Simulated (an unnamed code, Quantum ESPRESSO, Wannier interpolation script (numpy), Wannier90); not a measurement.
**Turning the moments of MnHg**

Aim: see how the Hall vector of MnHg follows the direction of the moments.

Main program and level: unnamed code; PBE, plane waves, spinors with spin–orbit coupling; Wannier interpolation.

This is a report of a sequence of runs, with most program output left out.

## Step 1: The starting structure

Symmetry: P4/mmm, No. 123, tetragonal system. The conventional cell has a = 3.288 Å, b = 3.288 Å, c = 3.313 Å, α = 90.00°, β = 90.00°, γ = 90.00°. Nearest to Mn lie 8 Hg at 2.85 Å. Nearest to Hg lie 8 Mn at 2.85 Å. Farther neighbours are not listed.

The cell is taken from the Crystallography Open Database. 

## Step 2: SCF on spinors, the unnamed code

Without spin–orbit coupling the anomalous Hall conductivity of a collinear magnet vanishes, so the run uses two-component states. It also sets the energy scale for the windows of the Wannier step. With the coupling on, the direction of the moments lowers the symmetry and decides which components may be finite. A path through the zone is solved too, as a test for the model.

Starting order: parallel moments, majority spin along (0.00, 0.00, 1.00).

Contents of input.yaml:

```yaml
crystal:
  lattice:
    - [3.288, 0.0, 0.0]
    - [0.0, 3.288, 0.0]
    - [0.0, 0.0, 3.313]
  atoms:
    - { symbol: Mn, position: [0.5, 0.5, 0.5], spin: 3.5, spin_axis: [0.0, 0.0, 1.0] }
    - { symbol: Hg, position: [0.0, 0.0, 0.0] }
kpoints:
  mp_grid: { grid: [6, 6, 6] }
  band_path:
    path:
      - [0.0, 0.0, 0.0]
      - [0.0, 0.5, 0.0]
      - [0.5, 0.5, 0.0]
      - [0.0, 0.0, 0.0]
      - [0.0, 0.0, 0.5]
      - [0.0, 0.5, 0.5]
    npoints: 15
scf:
  occupations: { method: fermi_dirac, width: 0.05 }
  n_extra_bands: 19
  max_iter: 120
hamiltonian:
  xc: pbe
  pseudopotentials: { kind: nc_fr }
magnetization:
  noncollinear: true
  spin_orbit: true
basis:
  ecutwfc: 1040.0
output:
  write_bands: true
  eigenvalues: true
checkpoint:
  write: ck
```

Launch:

```bash
$ dft run input.yaml --threads 2 --pin off --max-ram 6144MiB --backend cpu --events-out ev --progress --plain --runs-dir out
```

It took 32 s on 2 threads of Intel Xeon 6975P-C (Granite Rapids), shared host; peak memory 0.81 GiB.

This step gave:

```
Fermi energy  : 16.71 eV
magnetization : 3.976 μB
```

The run ends ferromagnetic, in the typed pattern.

The cutoff lies under the one recommended for these potentials, to save time; total energies need not be converged at it.

## Step 3: The Wannier set

Hall sums need up to millions of k-points, far too many to solve directly. Wannier functions carry the Hamiltonian from a coarse mesh to any point. States in the frozen window are kept exactly on the mesh, and the wide outer window gives the s and p orbitals states to project on.

Trial orbitals: Mn 4s, Mn 4p, Mn 3d, Hg 6s, Hg 6p and Hg 5d (36 spinor functions). The windows are counted from the Fermi energy of the run before: outer to 36.4 eV above it, frozen to 3.0 eV.

input.yaml, the sections that differ from step 2:

```yaml
kpoints:
  mp_grid: { grid: [6, 6, 6] }
checkpoint:
  read: ck
  post_process_only: true
output:
  wannier:
    kmesh: [4, 4, 4]
    projections:
      - { species: Mn, l: s, shell: 4 }
      - { species: Mn, l: p, shell: 4 }
      - { species: Mn, l: d, shell: 3 }
      - { species: Hg, l: s, shell: 6 }
      - { species: Hg, l: p, shell: 6 }
      - { species: Hg, l: d, shell: 5 }
    seedname: w
    disentanglement:
      window: [6.7, 53.05]
      frozen_window: [6.7, 19.71]
      conv_tol: 1.0e-07
      mix: 0.5
    minimise: true
    conv_tol: 1.0e-05
    max_iter: 1500
    write_tb: true
    ahc: { kmesh: [16, 16, 16], sigma_tolerance_s_per_cm: 25.0 }
# crystal, scf, hamiltonian, magnetization, basis: as in step 2
```

It took 94 s on 2 threads; peak memory 1.2 GiB; 3.1 min of CPU time.

Numbers from this step:

```yaml
gauge_invariant_spread: 25.53 Å²
total_spread: 31.56 Å²
line_searches_of_the_spread: 37
subspace_iterations: 68
mean_miss_of_frozen_states_between_mesh_points: 0.01250 eV
```

The run warns that some states missed the solver's threshold; the test on the path below shows whether that reached the model.

## Step 4: Sums over the zone

Now the model is summed over the zone. Several meshes show the convergence; the finer ones use the symmetry of the state to skip equivalent points.

A script picks the subspace from the projections, lowers the spread by a short descent, and takes spin and orbital operators from the orthonormalised projections. Pairs of states closer than 0.02 eV are damped in the spin and orbital sums (the key broadening serves the optics alone). Meshes are rounded to multiples of the Wannier mesh, and the results are averaged over the point group, which imposes its zeros and equalities. The tops of the windows are set anew from the energies on the Wannier mesh. The key l_leaves_out drops the listed p shells from the orbital operator. Vectors are given as (σ_yz, σ_zx, σ_xy). The axis is that of the majority spin, which the programs print as a positive magnetization (up less down electrons); the magnetic moment of electrons points against their spin, so papers that count along it give the other sign.

Contents of berry.in:

```
seed = w
model = projections
fermi_energy = 16.70587
temperature = 300
threads = 2
electrons = 19
moments = 0.000 0.000 3.617  0.000 0.000 0.020
meshes = 20 20 20  44 44 44  64 64 64
reduce_mesh = true
outer_window = 6.7 52.88
frozen_window = 6.7 19.71
subspace_iterations = 15
spread_steps = 150
start = atomic
l_leaves_out = 2 5  # p shells of the metals
broadening = 0.1
plane = -0.5 -0.5 -0.0  1 0 0  0 1 0
plane_points = 61
node_window = 0.2
node_mesh = 14
tight_binding_limit = true
bands_file = bands.tsv
path = 0 0 0  0 0.5 0  0.5 0.5 0  0 0 0  0 0 0.5  0 0.5 0.5
check_window = 1.5
```

Launch:

```bash
$ python berry.py berry.in
```

The job ended after 75 s (2 threads; peak memory 0.33 GiB; 2.2 min of CPU time).

Counting electrons on the dense mesh moves the Fermi energy by -68 meV from the typed one; the mesh and smearing of the self-consistent run and the miss of the model all enter. All sums of the script use the moved value.

The model follows the run's bands within 1.5 eV of the Fermi energy to 21 meV r.m.s. and 146 meV at worst, inside the 50 and 400 meV that were set as limits.

On the meshes from coarse to fine the Hall conductivity along the spin axis at 300 K reads -25, 17 and 7 S/cm. The value is small, and the last step changes it by about 10.

On the meshes from coarse to fine the spin Hall component z:xy at 300 K reads 102, 112 and 112 (hbar/e) S/cm. The last step changes it by under 1 %, so at the Fermi energy the sum has settled for this model.

T = 300 K, mesh [64, 64, 64]. Table of anomalous Hall conductivity, xy by shift of the Fermi energy, zero at the neutral filling:

shift of the Fermi energy (eV), anomalous Hall conductivity, xy (S/cm) and a bar from the least value:
```
    -1.50       -157 #########
    -1.40       -181 ########
    -1.35       -201 ########
    -1.25       -236 ######
    -1.20       -237 ######
    -1.10       -268 #####
    -1.00       -294 ####
    -0.95       -309 ####
    -0.85       -390 
    -0.75       -401 
    -0.70       -395 
    -0.60       -282 #####
    -0.55       -261 #####
    -0.45       -250 ######
    -0.35       -186 ########
    -0.30       -141 ##########
    -0.20        -72 #############
    -0.10        -25 ###############
    -0.05         -9 ###############
     0.00          7 ################
     0.05         19 ################
     0.10         26 #################
     0.20        -34 ##############
     0.30       -114 ###########
     0.35        -97 ############
     0.45       -225 #######
     0.55       -289 ####
     0.60       -329 ###
     0.70       -284 #####
     0.75        -15 ###############
     0.85        375 ##############################
     0.95        297 ###########################
     1.00        124 ####################
     1.10        117 ####################
     1.20         -7 ###############
     1.25       -193 ########
     1.35       -137 ##########
     1.40         13 ################
     1.50        307 ###########################
```

T = 300 K, mesh [64, 64, 64]. Table of spin Hall conductivity, z:xy by shift of the Fermi energy, zero at the neutral filling:

```csv
shift of the Fermi energy (eV),"spin Hall conductivity, z:xy ((hbar/e) S/cm)"
-1.50,274
-1.35,192
-1.20,150
-1.05,144
-0.95,136
-0.80,168
-0.65,191
-0.50,168
-0.35,155
-0.20,138
-0.05,120
0.00,112
0.05,99.8
0.20,27.9
0.35,-39.8
0.50,-177
0.65,-293
0.80,-224
0.95,-166
1.05,-136
1.20,-44.5
1.35,-29.1
1.50,-67.4
```

## Step 5: SCF on spinors, the unnamed code

The moments are set along another axis, and the chain is run anew.

Starting order: parallel moments, majority spin along (1.00, 0.00, 0.00).

input.yaml, the sections that differ from step 3:

```yaml
crystal:
  lattice:
    - [3.288, 0.0, 0.0]
    - [0.0, 3.288, 0.0]
    - [0.0, 0.0, 3.313]
  atoms:
    - { symbol: Mn, position: [0.5, 0.5, 0.5], spin: 3.5, spin_axis: [1.0, 0.0, 0.0] }
    - { symbol: Hg, position: [0.0, 0.0, 0.0] }
kpoints:
  mp_grid: { grid: [6, 6, 6] }
  band_path:
    path:
      - [0.0, 0.0, 0.0]
      - [0.0, 0.5, 0.0]
      - [0.5, 0.5, 0.0]
      - [0.0, 0.0, 0.0]
      - [0.0, 0.0, 0.5]
      - [0.0, 0.5, 0.5]
    npoints: 15
output:
  write_bands: true
  eigenvalues: true
checkpoint:
  write: ck
# scf, hamiltonian, magnetization, basis: as in step 3
```

Launch:

```bash
$ dft run input.yaml --threads 2 --pin off --max-ram 6144MiB --backend cpu --events-out ev --progress --plain --runs-dir out
```

Wall time 41 s (2 threads); peak memory 0.89 GiB; 82 s of CPU time.

Read from the output:

- Fermi energy: 16.71 eV
- magnetization: 3.977 μB

The run ends ferromagnetic, in the typed pattern.

## Step 6: Wannier functions

The Wannier step is made anew for this run.

Trial orbitals: Mn 4s, Mn 4p, Mn 3d, Hg 6s, Hg 6p and Hg 5d (36 spinor functions). The windows are counted from the Fermi energy of the run before: outer to 36.4 eV above it, frozen to 3.0 eV.

input.yaml, the sections that differ from step 5:

```yaml
kpoints:
  mp_grid: { grid: [6, 6, 6] }
checkpoint:
  read: ck
  post_process_only: true
output:
  wannier:
    kmesh: [4, 4, 4]
    projections:
      - { species: Mn, l: s, shell: 4 }
      - { species: Mn, l: p, shell: 4 }
      - { species: Mn, l: d, shell: 3 }
      - { species: Hg, l: s, shell: 6 }
      - { species: Hg, l: p, shell: 6 }
      - { species: Hg, l: d, shell: 5 }
    seedname: w
    disentanglement:
      window: [6.7, 53.05]
      frozen_window: [6.7, 19.71]
      conv_tol: 1.0e-07
      mix: 0.5
    minimise: true
    conv_tol: 1.0e-05
    max_iter: 1500
    write_tb: true
    ahc: { kmesh: [16, 16, 16], sigma_tolerance_s_per_cm: 50.0 }
# crystal, scf, hamiltonian, magnetization, basis: as in step 5
```

The job ended after 2 min (2 threads; peak memory 1.2 GiB).

This step gave:

```
gauge-invariant spread                         : 25.54 Å²
total spread                                   : 31.57 Å²
line searches of the spread                    : 32
subspace iterations                            : 68
mean miss of frozen states between mesh points : 0.01251 eV
```

The run warns that some states missed the solver's threshold; the test on the path below shows whether that reached the model.

## Step 7: Berry-phase sums

The script again builds its own model from the overlaps and sums it.

Edit berry.in of step 4 so:

```diff
@@ -2,3 +2,3 @@
 model = projections
-fermi_energy = 16.70587
+fermi_energy = 16.70515
 temperature = 300
@@ -6,4 +6,4 @@
 electrons = 19
-moments = 0.000 0.000 3.617  0.000 0.000 0.020
-meshes = 20 20 20  44 44 44  64 64 64
+moments = 3.618 -0.000 -0.000  0.020 -0.000 -0.000
+meshes = 16 16 16  32 32 32  48 48 48
 reduce_mesh = true
@@ -15,3 +15,3 @@
 l_leaves_out = 2 5  # p shells of the metals
-broadening = 0.1
+broadening = 0.2
 plane = -0.5 -0.5 -0.0  1 0 0  0 1 0
```

Launch:

```bash
$ python berry.py berry.in
```

Run time: 65 s. Hardware: 2 threads; peak memory 0.32 GiB.

Counting electrons on the dense mesh moves the Fermi energy by -66 meV from the typed one; the mesh and smearing of the self-consistent run and the miss of the model all enter. All sums of the script use the moved value.

The model follows the run's bands within 1.5 eV of the Fermi energy to 21 meV r.m.s. and 136 meV at worst, inside the 50 and 400 meV that were set as limits.

On the meshes from coarse to fine the Hall conductivity along the spin axis at 300 K reads -84, 14 and -32 S/cm. The last step changes it by about 143 %, so the sum is not converged.

On the meshes from coarse to fine the spin Hall component x:yz at 300 K reads 92, 112 and 92 (hbar/e) S/cm. The last step changes it by about 22 %, so the sum is not converged.

T = 300 K, mesh [48, 48, 48]. Anomalous Hall conductivity, yz against shift of the Fermi energy, zero at the neutral filling:

shift of the Fermi energy (eV), anomalous Hall conductivity, yz (S/cm) and a bar from the least value:
```
    -1.50       -170 ##########
    -1.35       -221 #########
    -1.20       -294 #######
    -1.05       -278 #######
    -0.95       -305 ######
    -0.80       -370 #####
    -0.65       -302 ######
    -0.50       -228 ########
    -0.35       -166 ##########
    -0.20        -66 #############
    -0.05        -27 ##############
     0.00        -32 ##############
     0.05        -43 #############
     0.20       -126 ###########
     0.35       -120 ###########
     0.50       -317 ######
     0.65       -540 
     0.80        134 ##################
     0.95        317 #######################
     1.05         98 #################
     1.20         72 #################
     1.35        -56 #############
     1.50        573 ##############################
```

T = 300 K, mesh [48, 48, 48]. Table of spin Hall conductivity, x:yz by shift of the Fermi energy, zero at the neutral filling:

shift of the Fermi energy (eV), spin Hall conductivity, x:yz ((hbar/e) S/cm) and a bar from the least value:
```
    -1.50        260 ##############################
    -1.40        197 ###########################
    -1.35        170 #########################
    -1.25        147 ########################
    -1.20        152 #########################
    -1.10        140 ########################
    -1.00        135 ########################
    -0.95        152 #########################
    -0.85        142 ########################
    -0.75        197 ###########################
    -0.70        198 ###########################
    -0.60        174 ##########################
    -0.55        159 #########################
    -0.45        166 #########################
    -0.35        154 #########################
    -0.30        147 ########################
    -0.20        134 ########################
    -0.10        117 #######################
    -0.05        110 ######################
     0.00         92 #####################
     0.05         70 ####################
     0.10         44 ###################
     0.20          3 #################
     0.30        -30 ###############
     0.35        -56 ##############
     0.45       -141 ##########
     0.55       -216 ######
     0.60       -254 ####
     0.70       -334 
     0.75       -305 #
     0.85       -237 #####
     0.95       -196 #######
     1.00       -182 ########
     1.10       -134 ##########
     1.20        -71 #############
     1.25        -37 ###############
     1.35       -116 ###########
     1.40       -105 ############
     1.50        -77 #############
```

## Step 8: The runs together

```csv
run,Hall conductivity along the spin axis (S/cm),"miss along the path near the Fermi energy, r.m.s. (eV)",Hall vector (S/cm),core-minutes
"spin along (0.00, 0.00, 1.00)",7,0.0207,"(0, 0, 7)",6.7
"spin along (1.00, 0.00, 0.00)",-32,0.0208,"(-32, 0, 0)",7.6
```

## Step 9: Outcome

| Quantity | Value |
| --- | --- |
| Hall conductivity along the spin axis, spin along (0.00, 0.00, 1.00) | 7 S/cm, in doubt |
| Hall conductivity along the spin axis, spin along (1.00, 0.00, 0.00) | -32 S/cm, in doubt |

The part along the spin axis is 7 and -32 S/cm for the axes in turn; the spread, 39, is no larger than the last mesh step of the sums (45), so no anisotropy is resolved. In doubt for spin along (0.00, 0.00, 1.00): the Hall value (on the coarsest mesh the averaging over the point group removed a part that isn't small against it). In doubt for spin along (1.00, 0.00, 0.00): the Hall value (not converged in the mesh) and the spin Hall value (not converged in the mesh). The free energy is lowest for spin along (0.00, 0.00, 1.00), by 0.18 meV a cell; on these meshes that difference is a rough guide at best. Only the intrinsic part is computed; wherever there are carriers, scattering adds side-jump and skew parts of either sign. The typed magnetic state was kept; it was not shown to be the lowest, and a real sample may order otherwise.

[Logs and program files are shortened in this print: banners, set-up blocks, solver, clock and traceback lines can be left out without a mark of their own.]

[Logs are printed without paths, hosts, clocks, repeated set-up lines and the standing remarks that a program may print on its own settings, such as how far it seeks lower states.]

[Hosts, paths, dates, database ids (printed as entryN), source tags and the programs' standing remarks are cut or masked in the printed files.]

[Where a cell is said to come from a database of computed structures, the database is the Materials Project.]

[Lattice constants of own cells that a recipe calls measured were typed without a cited source.]

[This study's Quantum ESPRESSO runs used version 7.5.]
